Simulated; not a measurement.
## Charge state −1 of H_C in SiC (F-43m)

How does the lattice of SiC (F-43m) respond to H_C at charge −1, and which states lie at the filling edge? The model is a cell of 54 host atoms with 1 C taken out and 1 H put in.

Main program and level: unnamed code; plane-wave PAW DFT, r2SCAN and PBEsol; relaxation and single points of a defect supercell at fixed charge in a uniform background.

Report form: the programs' logs are mostly left out.

### 1. The structure

The cell holds 54 atoms: 27 Si, 26 C and 1 H. Cell: a = 9.242 Å, b = 9.242 Å, c = 9.242 Å, α = 60.0°, β = 60.0°, γ = 60.0°. It derives from SiC (space group F-43m). Nearest the centre at fractional (0.417, 0.417, 0.417): H28 at 0.00 Å, Si45 at 1.89 Å, Si33 at 1.89 Å, Si29 at 1.89 Å, Si27 at 1.89 Å, C34 at 3.08 Å, C30 at 3.08 Å, C46 at 3.08 Å. The cell carries charge −1.

The host's dielectric constants go in as inputs: 7.01 for the electrons alone, 10.34 with the ions, computed on the host (DFPT, PBEsol, on the LDA cell), and a cell off the functional's own equilibrium shifts the ionic part.

The cell's shortest repeat is 9.2 Å.

The total moment is held at 2 μB.

### 2. Geometry, r2SCAN

Random displacements of about 0.05 Å break the site symmetry at the start, so that the relaxation can reach a distorted minimum if there is one. Forces are taken on a 2×2×2 shifted mesh. The cell holds 1 electron more than the neutral one, with a uniform background that keeps it neutral on the whole. The moment is locked at 2 μB to get this spin state; other moments, where tried, are runs of their own.

Input file qm1_M2.relax/input.yaml:

```yaml
crystal:
  lattice:
    - [0.0, 6.53484224, 6.53484224]
    - [6.53484224, 0.0, 6.53484224]
    - [6.53484224, 6.53484224, 0.0]
  atoms:
    - { symbol: Si, position: [0.0, 0.0, 0.0] }
    - { symbol: C, position: [0.08333333, 0.08333333, 0.08333333] }
    - { symbol: Si, position: [0.0, 0.0, 0.33333333] }
    - { symbol: C, position: [0.08333333, 0.08333333, 0.41666667] }
    - { symbol: Si, position: [0.0, 0.0, 0.66666667] }
    - { symbol: C, position: [0.08333333, 0.08333333, 0.75] }
    - { symbol: Si, position: [0.0, 0.33333333, 0.0] }
    - { symbol: C, position: [0.08333333, 0.41666667, 0.08333333] }
    - { symbol: Si, position: [0.0, 0.33333333, 0.33333333] }
    - { symbol: C, position: [0.08333333, 0.41666667, 0.41666667] }
    - { symbol: Si, position: [0.0, 0.33333333, 0.66666667] }
    - { symbol: C, position: [0.08333333, 0.41666667, 0.75] }
    - { symbol: Si, position: [0.0, 0.66666667, 0.0] }
    - { symbol: C, position: [0.08333333, 0.75, 0.08333333] }
    - { symbol: Si, position: [0.0, 0.66666667, 0.33333333] }
    - { symbol: C, position: [0.08333333, 0.75, 0.41666667] }
    - { symbol: Si, position: [0.0, 0.66666667, 0.66666667] }
    - { symbol: C, position: [0.08333333, 0.75, 0.75] }
    - { symbol: Si, position: [0.33333333, 0.0, 0.0] }
    - { symbol: C, position: [0.41666667, 0.08333333, 0.08333333] }
    - { symbol: Si, position: [0.33333333, 0.0, 0.33333333] }
    - { symbol: C, position: [0.41666667, 0.08333333, 0.41666667] }
    - { symbol: Si, position: [0.33333333, 0.0, 0.66666667] }
    - { symbol: C, position: [0.41666667, 0.08333333, 0.75] }
    - { symbol: Si, position: [0.33333333, 0.33333333, 0.0] }
    - { symbol: C, position: [0.41666667, 0.41666667, 0.08333333] }
    - { symbol: Si, position: [0.33333333, 0.33333333, 0.33333333] }
    - { symbol: H, position: [0.41666667, 0.41666667, 0.41666667] }
    - { symbol: Si, position: [0.33333333, 0.33333333, 0.66666667] }
    - { symbol: C, position: [0.41666667, 0.41666667, 0.75] }
    - { symbol: Si, position: [0.33333333, 0.66666667, 0.0] }
    - { symbol: C, position: [0.41666667, 0.75, 0.08333333] }
    - { symbol: Si, position: [0.33333333, 0.66666667, 0.33333333] }
    - { symbol: C, position: [0.41666667, 0.75, 0.41666667] }
    - { symbol: Si, position: [0.33333333, 0.66666667, 0.66666667] }
    - { symbol: C, position: [0.41666667, 0.75, 0.75] }
    - { symbol: Si, position: [0.66666667, 0.0, 0.0] }
    - { symbol: C, position: [0.75, 0.08333333, 0.08333333] }
    - { symbol: Si, position: [0.66666667, 0.0, 0.33333333] }
    - { symbol: C, position: [0.75, 0.08333333, 0.41666667] }
    - { symbol: Si, position: [0.66666667, 0.0, 0.66666667] }
    - { symbol: C, position: [0.75, 0.08333333, 0.75] }
    - { symbol: Si, position: [0.66666667, 0.33333333, 0.0] }
    - { symbol: C, position: [0.75, 0.41666667, 0.08333333] }
    - { symbol: Si, position: [0.66666667, 0.33333333, 0.33333333] }
    - { symbol: C, position: [0.75, 0.41666667, 0.41666667] }
    - { symbol: Si, position: [0.66666667, 0.33333333, 0.66666667] }
    - { symbol: C, position: [0.75, 0.41666667, 0.75] }
    - { symbol: Si, position: [0.66666667, 0.66666667, 0.0] }
    - { symbol: C, position: [0.75, 0.75, 0.08333333] }
    - { symbol: Si, position: [0.66666667, 0.66666667, 0.33333333] }
    - { symbol: C, position: [0.75, 0.75, 0.41666667] }
    - { symbol: Si, position: [0.66666667, 0.66666667, 0.66666667] }
    - { symbol: C, position: [0.75, 0.75, 0.75] }
  host:
    repeats: [3, 3, 3]
    atoms:
      - { symbol: Si, position: [0.0, 0.0, 0.0] }
      - { symbol: C, position: [0.25, 0.25, 0.25] }
total_charge: -1
basis:
  ecutwfc: 500
  xc_grid: 2
hamiltonian:
  xc: r2scan
kpoints:
  mp_grid: { grid: [2, 2, 2], shift: [0.5, 0.5, 0.5] }
magnetization:
  spin_polarized: true
  initial_magnetization: 2
  spin_locking: { lock_magnetization: hard }
scf:
  occupations: { method: fixed }
  max_iter: 80
output:
  forces: true
  charged_corrections:
    epsilon: 7.01
    static_epsilon: 10.34
    defect_position: [0.416667, 0.416667, 0.416667]
relax:
  f_tol: 0.02
  max_steps: 80
  random_displacement: { amplitude: 0.05, seed: 8315 }
checkpoint:
  write: "../qm1_M2.relax.run"
  compress: false
  write_wavefunctions: true
  write_every: 100000
```

Run with:

```console
> dft run input.yaml --threads 4 --pin off --max-ram 7536MiB --backend cpu --events-out ev --progress --plain --runs-dir out
```

Wall time 12 min (4 threads of Arm Neoverse V1, shared host); peak memory 3.3 GiB.

The steps of the relaxation:

```tsv
step	energy less that of the first step (eV)	largest force component (eV/Å)
1	0.0000	1.8798
2	-1.1974	1.0365
3	-1.6828	0.4676
4	-1.8187	0.4974
5	-1.9600	0.3938
6	-2.0511	0.3984
7	-2.1325	0.7561
8	-2.2392	0.4506
9	-2.3351	0.2260
10	-2.3750	0.1667
11	-2.3810	0.1316
12	-2.3833	0.0621
13	-2.3842	0.0187
14	-2.3842	0.0187
```

The atoms that moved most (Å, from the sites as typed, ahead of the random displacement, the mean shift of all atoms taken out):

```tsv
atom	dx	dy	dz	length
H28	0.024	0.017	-1.046	1.046
Si33	-0.084	0.063	-0.015	0.105
Si45	0.061	-0.082	-0.017	0.103
Si29	0.027	0.027	-0.031	0.049
C32	-0.010	-0.001	0.034	0.036
C44	0.000	-0.010	0.033	0.034
C12	0.033	0.004	-0.002	0.033
C54	-0.003	-0.003	0.032	0.033
```

The largest force component ends at 0.0187 eV/Å, within the tolerance of 0.02 eV/Å. The energy fell by 2.38 eV, counted from the randomly displaced start.

Neighbours of H28 at the end:

```tsv
atom	distance (Å)
Si29	1.551
Si27	1.578
C12	2.464
C24	2.469
C10	2.485
C22	2.491
Si33	2.559
Si45	2.564
```

### 3. Single point

This run also reports how far each state near the gap is spread, and the spin density at the nuclei.

Input file qm1_M2.point/input.yaml:

```yaml
crystal:
  checkpoint: "../qm1_M2.relax.run"
  host: checkpoint
total_charge: -1
basis:
  ecutwfc: 500
  xc_grid: 2
hamiltonian:
  xc: r2scan
kpoints:
  mp_grid: { grid: [2, 2, 2], shift: [0.5, 0.5, 0.5] }
magnetization:
  spin_polarized: true
  initial_magnetization: 2
  spin_locking: { lock_magnetization: hard }
scf:
  occupations: { method: fixed }
  max_iter: 80
output:
  forces: true
  eigenvalues: true
  charged_corrections:
    epsilon: 7.01
    static_epsilon: 10.34
    defect_position: [0.416667, 0.416667, 0.416667]
  eigenstates: { localisation: true }
  populations: true
  efg: {}
checkpoint:
  read: "../qm1_M2.relax.run"
  write: "../qm1_M2.point.run"
  compress: false
  write_wavefunctions: false
  write_every: 100000
```

Elapsed: 52 s, on 4 threads; peak memory 2.7 GiB; 3.4 min of CPU time.

From eigenstates.tsv, first k-point; energies on the run's zero. The participation number counts the atoms that a state is spread over, of 54; bands count from 0.

```tsv
spin	band	energy (eV)	occupation	participation	largest share on	share
down	100	8.417	1.00	36.2	C52	0.05
down	101	8.534	1.00	35.8	C54	0.06
down	102	8.553	1.00	33.5	C54	0.06
down	103	8.976	1.00	35.2	C50	0.05
down	104	8.987	1.00	35.6	C38	0.04
down	105	10.019	1.00	12.6	Si45	0.15
down	106	11.880	0.00	23.2	Si27	0.13
down	107	12.136	0.00	48.5	Si29	0.04
down	108	12.146	0.00	49.1	Si5	0.03
down	109	12.290	0.00	43.6	Si27	0.06
down	110	12.667	0.00	24.7	Si45	0.11
up	102	8.514	1.00	33.9	C54	0.06
up	103	8.934	1.00	34.5	C50	0.05
up	104	8.952	1.00	34.6	C14	0.04
up	105	9.676	1.00	14.8	H28	0.15
up	106	10.840	1.00	12.6	Si27	0.18
up	107	11.601	1.00	11.0	Si33	0.18
up	108	12.023	0.00	47.8	Si33	0.04
up	109	12.066	0.00	48.8	Si29	0.04
up	110	12.189	0.00	49.5	Si1	0.03
up	111	12.797	0.00	45.7	Si33	0.05
up	112	12.848	0.00	51.1	Si29	0.03
```

Under r2SCAN at the first k-point of a 2×2×2 shifted mesh, the highest filled state is spin up, spread over 11 of 54 atoms, and the lowest empty one, 0.28 eV above it, is spin down, spread over 23 of 54 atoms.

Löwdin populations of the atoms near the centre, and their excess over far atoms of the same element, which can also hold differences between inequivalent host sites (the log counts sites from 0):

```tsv
atom	distance from the centre (Å)	electrons	excess
H28	1.05	1.159	-
Si45	1.79	3.392	0.484
Si33	1.79	3.393	0.485
Si27	1.88	3.143	0.235
Si29	1.94	3.111	0.203
C16	3.07	5.005	-0.024
C40	3.07	5.006	-0.024
C30	3.09	5.015	-0.014
```

The largest moments in the atoms' spheres: Si33 0.07, Si45 0.07, C40 0.05, C16 0.05, Si27 0.04, C26 0.04 μB.

Isotropic hyperfine couplings from the contact spin densities (Fermi contact term with core polarisation, no dipolar part), the largest:

```tsv
atom	isotope	distance from the centre (Å)	contact spin density (e/Å³)	A (MHz)
Si33	29Si	1.79	2.81	-185.3
Si45	29Si	1.79	2.77	-182.3
Si27	29Si	1.88	2.74	-180.4
Si29	29Si	1.94	2.08	-136.7
C40	13C	3.07	0.377	31.4
C16	13C	3.07	0.371	30.9
C26	13C	3.10	0.313	26.1
Si25	29Si	4.74	0.376	-24.8
Si3	29Si	4.75	0.362	-23.8
C30	13C	3.09	0.271	22.6
```

### 4. Single point on the relaxed structure, PBEsol

PBEsol on the same structure is run to see how far the result rests on the functional, though not on the errors that semilocal functionals share.

Input file qm1_M2.pbesol/input.yaml:

```yaml
crystal:
  checkpoint: "../qm1_M2.relax.run"
  host: checkpoint
total_charge: -1
basis:
  ecutwfc: 420
  xc_grid: 2
hamiltonian:
  xc: pbesol
kpoints:
  mp_grid: { grid: [2, 2, 2], shift: [0.5, 0.5, 0.5] }
magnetization:
  spin_polarized: true
  initial_magnetization: 2
  spin_locking: { lock_magnetization: hard }
scf:
  occupations: { method: fermi_dirac, width: 0.01 }
  max_iter: 80
output:
  forces: true
  eigenvalues: true
  charged_corrections:
    epsilon: 7.01
    static_epsilon: 10.34
    defect_position: [0.416667, 0.416667, 0.416667]
checkpoint:
  write: "../qm1_M2.pbesol.run"
  compress: false
  write_wavefunctions: false
  write_every: 100000
```

It took 57 s on 4 threads; peak memory 2.1 GiB.

Under PBEsol at a 2×2×2 shifted mesh the largest force component on this structure is 0.66 eV/Å, so it isn't at rest in these settings.

The largest moments in the atoms' spheres: Si33 0.04, Si45 0.04, Si27 0.04, C26 0.04, C30 0.04, Si29 0.03 μB.

From the caveats of place-levels on the r2SCAN run of this state at a 2×2×2 shifted mesh, each cut to its opening words:

- charge −1 (2 μB): it parts from the run at its places by a charge that spreads by about 1.5 Å along one vector (1.3 Å or more is wide), by its potential at epsilon 7.01, taken [...]
- charge −1 (2 μB): its alignment with the host at atomic sites is doubtful: the mean over the far sites moves by +0.0923 eV from their farther parts to their nearer, more than [...]
- charge −1 (2 μB): its moments are held at its close (magnetization.spin_locking), by a field of 0.020 eV a Bohr magneton, and its energy and levels are of the state that this [...]
- charge −1 (2 μB): filled levels lie above empty ones at the fixed electron count
- charge −1 (2 μB): flagged: stability check not made

### 5. What came out

```yaml
charge: −1
total_moment: 2.00 μB, locked in the input
energy_over_the_lowest_state_of_this_charge_uncorrected: 0.13 eV
energy_gained_in_the_first_finished_relaxation_of_this_state_as_set_up: 2.38 eV, from the randomly displaced start
largest_displacement_from_the_ideal_sites_r2scan: 1.05 Å
neighbours_of_h28_r2scan: Si 1.55, Si 1.58, C 2.46, C 2.47, C 2.49, C 2.49 Å
move_of_h28_off_its_site: 1.05 Å
highest_filled_state_at_the_first_k_point: spin up, spread over 11 of 54 atoms
lowest_empty_state_at_the_first_k_point: 0.28 eV above it, spin down, spread over 23 of 54 atoms
```

In words: At charge −1 the cell relaxes by 2.38 eV from its start (a figure that depends in part on that start) in its first finished relaxation; after the last one (r2SCAN) atoms stand up to 1.05 Å from the ideal sites; at the first k-point the highest filled state is spread over 11 of 54 atoms and the lowest empty one lies 0.28 eV above it. place-levels (r2SCAN) holds charge −1 at 0 μB (lowest) and 2 μB (0.13 eV over the lowest), and puts (0/−1) at 1.97 eV (with band filling) above the valence top, with a gap of 1.71 eV. Another run of this charge, with another spin or start, lies 0.13 eV lower under r2SCAN at a 2×2×2 shifted mesh, a margin that sampling or further relaxation can turn. The energy fell by 2.384 eV from the randomly displaced start; against the sites as typed, H28 ends farthest off, by 1.05 Å, once the mean shift is taken out. H28 ends 1.05 Å from where it was put, so the defect's name tells the start alone. What this leaves open: r2SCAN makes the gap too small and tends to spread out bound carriers.

[Logs are printed without paths, hosts, clocks, repeated set-up lines and the standing remarks that a program may print on its own settings, such as how far it seeks lower states.]

[Hosts, paths, dates, database ids (printed as entryN), source tags and the programs' standing remarks are cut or masked in the printed files.]

[A defect's name tells the site on which it was built; relaxed atoms can leave that site.]

[For some hosts the program warned that the k-mesh of the response run may be too coarse for force constants and the static dielectric constant; such warnings are not shown here.]
